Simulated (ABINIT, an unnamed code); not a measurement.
# A GW chain in ABINIT: Cu2WS4 (P-42m)

How does a plane-wave GW calculation on Cu2WS4 (P-42m) run from the first input to the gap?

Method: LDA and many-body steps on it, plane waves, in ABINIT 10.8.3.

In doubt: a PseudoDojo file used here is known to give poor structures and forces, which bears on pressures, cells, forces and phonons.

### Step 1. Starting point

The structure is tetragonal, space group P-42m (No. 111). The conventional cell has a = 5.414 Å, b = 5.414 Å, c = 5.484 Å, α = 90.00°, β = 90.00°, γ = 90.00°. Nearest to Cu lie 4 S at 2.31 Å. Nearest to W lie 4 S at 2.23 Å. Nearest to S lie 1 W at 2.23 Å and 2 Cu at 2.31 Å. Farther neighbours and most contacts between anions are not listed.

The cell and positions are those that the Materials Project relaxed with its own functionals (PBE, PBE+U or r2SCAN), kept fixed. Spin-orbit coupling is left out unless a step names it.

### Step 2. Ground state

This step: ABINIT 10.8.3; DFT, LDA, plane waves, norm-conserving pseudopotentials.

The ground-state density comes first.

Input file run.abi:

```
acell 3*1.0 Angstrom
rprim 
  5.414008660000 0.000000000000 0.000000000000
  0.000000000000 5.414008660000 0.000000000000
  0.000000000000 0.000000000000 5.483928590000
ntypat 3
znucl 29 74 16
natom 7
typat 1 1 2 3 3 3 3
xred 
  0.000000000000 0.500000000000 0.000000000000
  0.500000000000 0.000000000000 0.000000000000
  0.000000000000 0.000000000000 0.000000000000
  0.238152940000 0.761847060000 0.235190380000
  0.761847060000 0.761847060000 0.764809620000
  0.238152940000 0.238152940000 0.764809620000
  0.761847060000 0.238152940000 0.235190380000
pp_dirpath "pseudos"
pseudos "Cu.upf, W.upf, S.upf"
ecut 38
ngkpt 4 4 4
nshiftk 1
shiftk 0 0 0
kptopt 1
chksymbreak 0
nband 45
occopt 1
tolvrs 1e-10
nstep 60
prtwf 0
optforces 0
optstress 0
indata_prefix "in"
outdata_prefix "out"
tmpdata_prefix "tmp"
```

Command:

```
$ OMP_NUM_THREADS=1 mpirun -n 4 abinit run.abi > log
```

Numbers of over 12 decimals in the logs are rounded to 6 here.

Log:

```text
.Version 10.8.3 of ABINIT. v10.8.2 released Aug 2026.

 Symmetries : space group P-4 2 m (#111); Bravais tP (primitive tetrag.)
================================================================================
 Values of the parameters that define the memory need of the present run
     intxc =       0    ionmov =       0      iscf =       7    lmnmax =       8
     lnmax =       8     mgfft =      60  mpssoang =       4    mqgrid =    3001
     natom =       7  nloc_mem =       1    nspden =       1   nspinor =       1
    nsppol =       1      nsym =       8    n1xccc =    2501    ntypat =       3
    occopt =       1   xclevel =       1
-    mband =          45        mffmem =           1         mkmem =           5
       mpw =       12146          nfft =      216000          nkpt =          18
================================================================================
  Rough estimation (10% accuracy) of disk space for files :
================================================================================

--------------------------------------------------------------------------------
------------- Echo of variables that govern the present computation ------------
--------------------------------------------------------------------------------
 -outvars: echo values of preprocessed input variables --------
            acell      1.8897261259E+00  1.8897261259E+00  1.8897261259E+00 Bohr

      chksymbreak           0
             ecut      3.80000000E+01 Hartree
-          fftalg         312

              ixc       -1012
              kpt      0.00000000E+00  0.00000000E+00  0.00000000E+00
                       2.50000000E-01  0.00000000E+00  0.00000000E+00
                       5.00000000E-01  0.00000000E+00  0.00000000E+00
                       2.50000000E-01  2.50000000E-01  0.00000000E+00
                       5.00000000E-01  2.50000000E-01  0.00000000E+00
                       5.00000000E-01  5.00000000E-01  0.00000000E+00
                       0.00000000E+00  0.00000000E+00  2.50000000E-01
                       2.50000000E-01  0.00000000E+00  2.50000000E-01
                       5.00000000E-01  0.00000000E+00  2.50000000E-01
   [... 7 further rows ...]
                       5.00000000E-01  2.50000000E-01  5.00000000E-01
                       5.00000000E-01  5.00000000E-01  5.00000000E-01
         kptrlatt        4    0    0      0    4    0      0    0    4
          kptrlen      4.09239744E+01
P           mkmem           5
            natom           7
            nband          45
            ngfft          60      60      60
             nkpt          18
            nstep          60
             nsym           8
           ntypat           3
              occ      2.000000  2.000000  2.000000  2.000000  2.000000  2.000000
                       2.000000  2.000000  2.000000  2.000000  2.000000  2.000000
                       2.000000  2.000000  2.000000  2.000000  2.000000  2.000000
                       2.000000  2.000000  2.000000  2.000000  2.000000  2.000000
                       2.000000  2.000000  2.000000  2.000000  2.000000  2.000000
                       2.000000  2.000000  2.000000  2.000000  2.000000  2.000000
                       2.000000  2.000000  0.000000  0.000000  0.000000  0.000000
[...]
optforces           0
        optstress           0
            prtwf           0
            rprim      5.4140086600E+00  0.0000000000E+00  0.0000000000E+00
[...]
spgroup         111

           tolvrs      1.00000000E-10

             xred      0.0000000000E+00  5.0000000000E-01  0.0000000000E+00
[...]
znucl       29.00000   74.00000   16.00000

================================================================================

 chkinp: Checking input parameters for consistency.

================================================================================
== DATASET  1 ==================================================================
-   mpi_nproc: 4, omp_nthreads: 1 (-1 if OMP is not activated)

--- !DatasetInfo
iteration_state: {dtset: 1, }
dimensions: {natom: 7, nkpt: 18, mband: 45, nsppol: 1, nspinor: 1, nspden: 1, mpw: 12146, }
cutoff_energies: {ecut:  38.0, pawecutdg:  -1.0, }
electrons: {nelect:   7.60000000E+01, charge:   0.00000000E+00, occopt:   1.00000000E+00, tsmear:   1.00000000E-02, }

 Real(R)+Recip(G) space primitive vectors, cartesian coordinates (Bohr,Bohr^-1):
 R(1)= 10.2309936  0.0000000  0.0000000  G(1)=  0.0977422  0.0000000  0.0000000
 R(2)=  0.0000000 10.2309936  0.0000000  G(2)=  0.0000000  0.0977422  0.0000000
 R(3)=  0.0000000  0.0000000 10.3631231  G(3)=  0.0000000  0.0000000  0.0964960
 Unit cell volume ucvol=  1.0847416E+03 bohr^3
 Angles (23,13,12)=  9.00000000E+01  9.00000000E+01  9.00000000E+01 degrees

 getcut: wavevector=  0.0000  0.0000  0.0000  ngfft=  60  60  60
         ecut(hartree)=     38.000   => boxcut(ratio)=   2.08643

--- Pseudopotential description ------------------------------------------------
- Cu Generated using ONCVPSP code by D. R. Hamann
- 29.00000  19.00000  180309                  znucl, zion, pspdat
12 -1012 2 -1 1456                            pspcod,pspxc,lmax,lloc,mmax
     nproj     2     2     2     0
  pspatm : epsatm=   21.75811831
         --- l  ekb(1:nproj) -->
[...]
- S Generated using ONCVPSP code by D. R. Hamann
- 16.00000   6.00000  180309                  znucl, zion, pspdat
12 -1012 2 -1 1132                            pspcod,pspxc,lmax,lloc,mmax
     nproj     2     2     2     0
  pspatm : epsatm=    8.64647033
         --- l  ekb(1:nproj) -->
[...]
pspatm: atomic psp has been read  and splines computed

   6.79274261E+03                                ecore*ucvol(ha*bohr**3)
--------------------------------------------------------------------------------

_setup2: Arith. and geom. avg. npw (full set) are   12137.672   12137.665

================================================================================

--- !BeginCycle
iteration_state: {dtset: 1, }
solver: {iscf: 7, nstep: 60, nline: 4, wfoptalg: 0, }
tolerances: {tolvrs: 1.00E-10, }

     iter   Etot(hartree)      deltaE(h)  residm     vres2
 ETOT  1  -463.34488832370    -4.633E+02 1.856E-01 1.517E+05
 ETOT  2  -453.80771771407     9.537E+00 1.630E-01 3.135E+05
 ETOT  3  -491.29174257638    -3.748E+01 2.795E-01 4.963E+04
 ETOT  4  -495.21702525009    -3.925E+00 7.035E-02 2.820E+04
 ETOT  5  -497.11566627828    -1.899E+00 1.548E-01 1.401E+04
 ETOT  6  -498.22110583018    -1.105E+00 1.959E-01 6.358E+03
 ETOT  7  -498.54519731832    -3.241E-01 1.634E-02 4.054E+03
 ETOT  8  -498.90791666361    -3.627E-01 3.685E-03 1.679E+03
 ETOT  9  -499.17643809189    -2.685E-01 7.325E-03 2.119E+01
 ETOT 10  -499.17862440206    -2.186E-03 2.330E-01 1.295E+01
[...]
ETOT 17  -499.18141437419    -6.721E-10 4.076E-04 1.955E-07
 ETOT 18  -499.18141437425    -6.025E-11 7.458E-04 1.573E-08
 ETOT 19  -499.18141437425     1.819E-12 3.838E-04 7.384E-09
 ETOT 20  -499.18141437421     3.655E-11 6.807E-04 3.497E-10
 ETOT 21  -499.18141437422    -8.470E-12 2.915E-04 1.253E-11

 At SCF step   21       vres2   =  1.25E-11 < tolvrs=  1.00E-10 =>converged.

--- !ResultsGS
iteration_state: {dtset: 1, }
comment   : Summary of ground state results
lattice_vectors:
- [ 10.2309936,   0.0000000,   0.0000000, ]
- [  0.0000000,  10.2309936,   0.0000000, ]
- [  0.0000000,   0.0000000,  10.3631231, ]
lattice_lengths: [  10.23099,   10.23099,   10.36312, ]
lattice_angles: [ 90.000,  90.000,  90.000, ] # degrees, (23, 13, 12)
lattice_volume:   1.0847416E+03
convergence: {deltae: -8.470E-12, res2:  1.253E-11, residm:  2.915E-04, diffor:  0.000E+00, }
etotal    :  -4.99181414E+02
entropy   :   0.00000000E+00
fermie    :   1.29488168E-01
cartesian_stress_tensor: null
pressure_GPa: null
xred      :
- [  0.0000E+00,   5.0000E-01,   0.0000E+00, Cu]
- [  5.0000E-01,   0.0000E+00,   0.0000E+00, Cu]
- [  0.0000E+00,   0.0000E+00,   0.0000E+00,  W]
- [  2.3815E-01,   7.6185E-01,   2.3519E-01,  S]
- [  7.6185E-01,   7.6185E-01,   7.6481E-01,  S]
- [  2.3815E-01,   2.3815E-01,   7.6481E-01,  S]
- [  7.6185E-01,   2.3815E-01,   2.3519E-01,  S]
cartesian_forces: null
force_length_stats: {min: null, max: null, mean: null, }

 Integrated electronic density in atomic spheres:
 ------------------------------------------------
 Atom  Sphere_radius  Integrated_density
[...]
================================================================================

 ----iterations are completed or convergence reached----

 Mean square residual over all n,k,spin=   41.206E-08; max=  29.152E-05
 reduced coordinates (array xred) for    7 atoms
[...]
0.000000000000      0.000000000000      0.000000000000
       0.238152940000      0.761847060000      0.235190380000
       0.761847060000      0.761847060000      0.764809620000
       0.238152940000      0.238152940000      0.764809620000
       0.761847060000      0.238152940000      0.235190380000
 rms dE/dt=  0.0000E+00; max dE/dt=  0.0000E+00; dE/dt below (all hartree)
    1       0.000000000000      0.000000000000      0.000000000000
    2       0.000000000000      0.000000000000      0.000000000000
    3       0.000000000000      0.000000000000      0.000000000000
    4       0.000000000000      0.000000000000      0.000000000000
    5       0.000000000000      0.000000000000      0.000000000000
    6       0.000000000000      0.000000000000      0.000000000000
    7       0.000000000000      0.000000000000      0.000000000000

 cartesian coordinates (angstrom) at end:
    1      0.000000     2.707004     0.000000
    2      2.707004     0.000000     0.000000
    3      0.000000     0.000000     0.000000
    4      1.289362     4.124647     1.289767
    5      4.124647     4.124647     4.194161
    6      1.289362     1.289362     4.194161
    7      4.124647     1.289362     1.289767
 length scales=  1.889726125908  1.889726125908  1.889726125908 bohr
              =  1.000000000000  1.000000000000  1.000000000000 angstroms
 prteigrs : about to open file out_EIG
 Fermi (or HOMO) energy (hartree) =   0.12949   Average Vxc (hartree)=  -0.35207
 Eigenvalues (hartree) for nkpt=  18  k points:
 kpt#   1, nband= 45, wtk=  0.01563, kpt=  0.0000  0.0000  0.0000 (reduced coord)
  -3.96707   -3.96707   -2.60420   -2.42073   -2.42073   -2.41645   -2.41638   -2.41553
  -2.41553   -1.29291   -1.29291   -1.28885   -0.36669   -0.32101   -0.31937   -0.31937
  -0.09867   -0.06764   -0.03950   -0.02676   -0.02607   -0.02607   -0.00241    0.01711
   0.02105    0.02105    0.03712    0.03712    0.04296    0.04935    0.05087    0.06208
   0.06208    0.06245    0.07738    0.09931    0.09931    0.11381    0.18608    0.19252
   0.20675    0.22314    0.22314    0.23805    0.34912
 prteigrs : prtvol=0 or 1, do not print more k-points.

--- !EnergyTerms
iteration_state     : {dtset: 1, }
comment             : Components of total free energy in Hartree
kinetic             :  2.09489081028600E+02
hartree             :  2.41159284477247E+02
xc                  : -7.50804542816806E+01
Ewald energy        : -2.01088162145907E+02
psp_core            :  6.26208377936469E+00
local_psp           : -6.31544508248280E+02
non_local_psp       : -4.83787389835604E+01
total_energy        : -4.99181414374217E+02
total_energy_eV     : -1.35834182733519E+04
band_energy         : -5.94472164384057E+01

== END DATASET(S) ==============================================================
================================================================================

 -outvars: echo values of variables after computation  --------
           etotal     -4.9918141437E+02
            nband          45
             nkpt          18
          spgroup         111
 [... the other variables as echoed above ...]

 Calculation completed.
```

Wall time 2.8 min (4 MPI ranks of Intel Xeon 6975P-C (Granite Rapids), shared host); peak memory 0.62 GiB.

This step gave:

```
total energy               : -13583.4183 eV
gap                        : 1.373 eV
k of the valence top       : 0.5, 0.5, 0.5
k of the conduction bottom : 0.5, 0, 0
least direct gap           : 1.735 eV
```

The gap is indirect, with the least direct gap 0.36 eV higher.

(Continued in part 2 of 3.)

[Paths, hosts, dates, memory and timing lines, banners, echoed tables and standing remarks are left out of the program output.]

[Logs are printed without paths, hosts, clocks, repeated set-up lines and the standing remarks that a program may print on its own settings, such as how far it seeks lower states.]

[Runs of the session that timed out or met a known fault of the program may be left out.]

[Hosts, paths, dates, database ids (printed as entryN), source tags and the programs' standing remarks are cut or masked in the printed files.]

[G0W0 gaps are taken among the corrected bands and points alone; a level outside them can change the order at an edge.]

[Where the unnamed code stands beside ABINIT at settings called matched, ABINIT's density can come from a denser mesh and the files from another edition; pairs whose starting gaps differed by over 0.03 eV were left out, so agreement reads better than it is.]
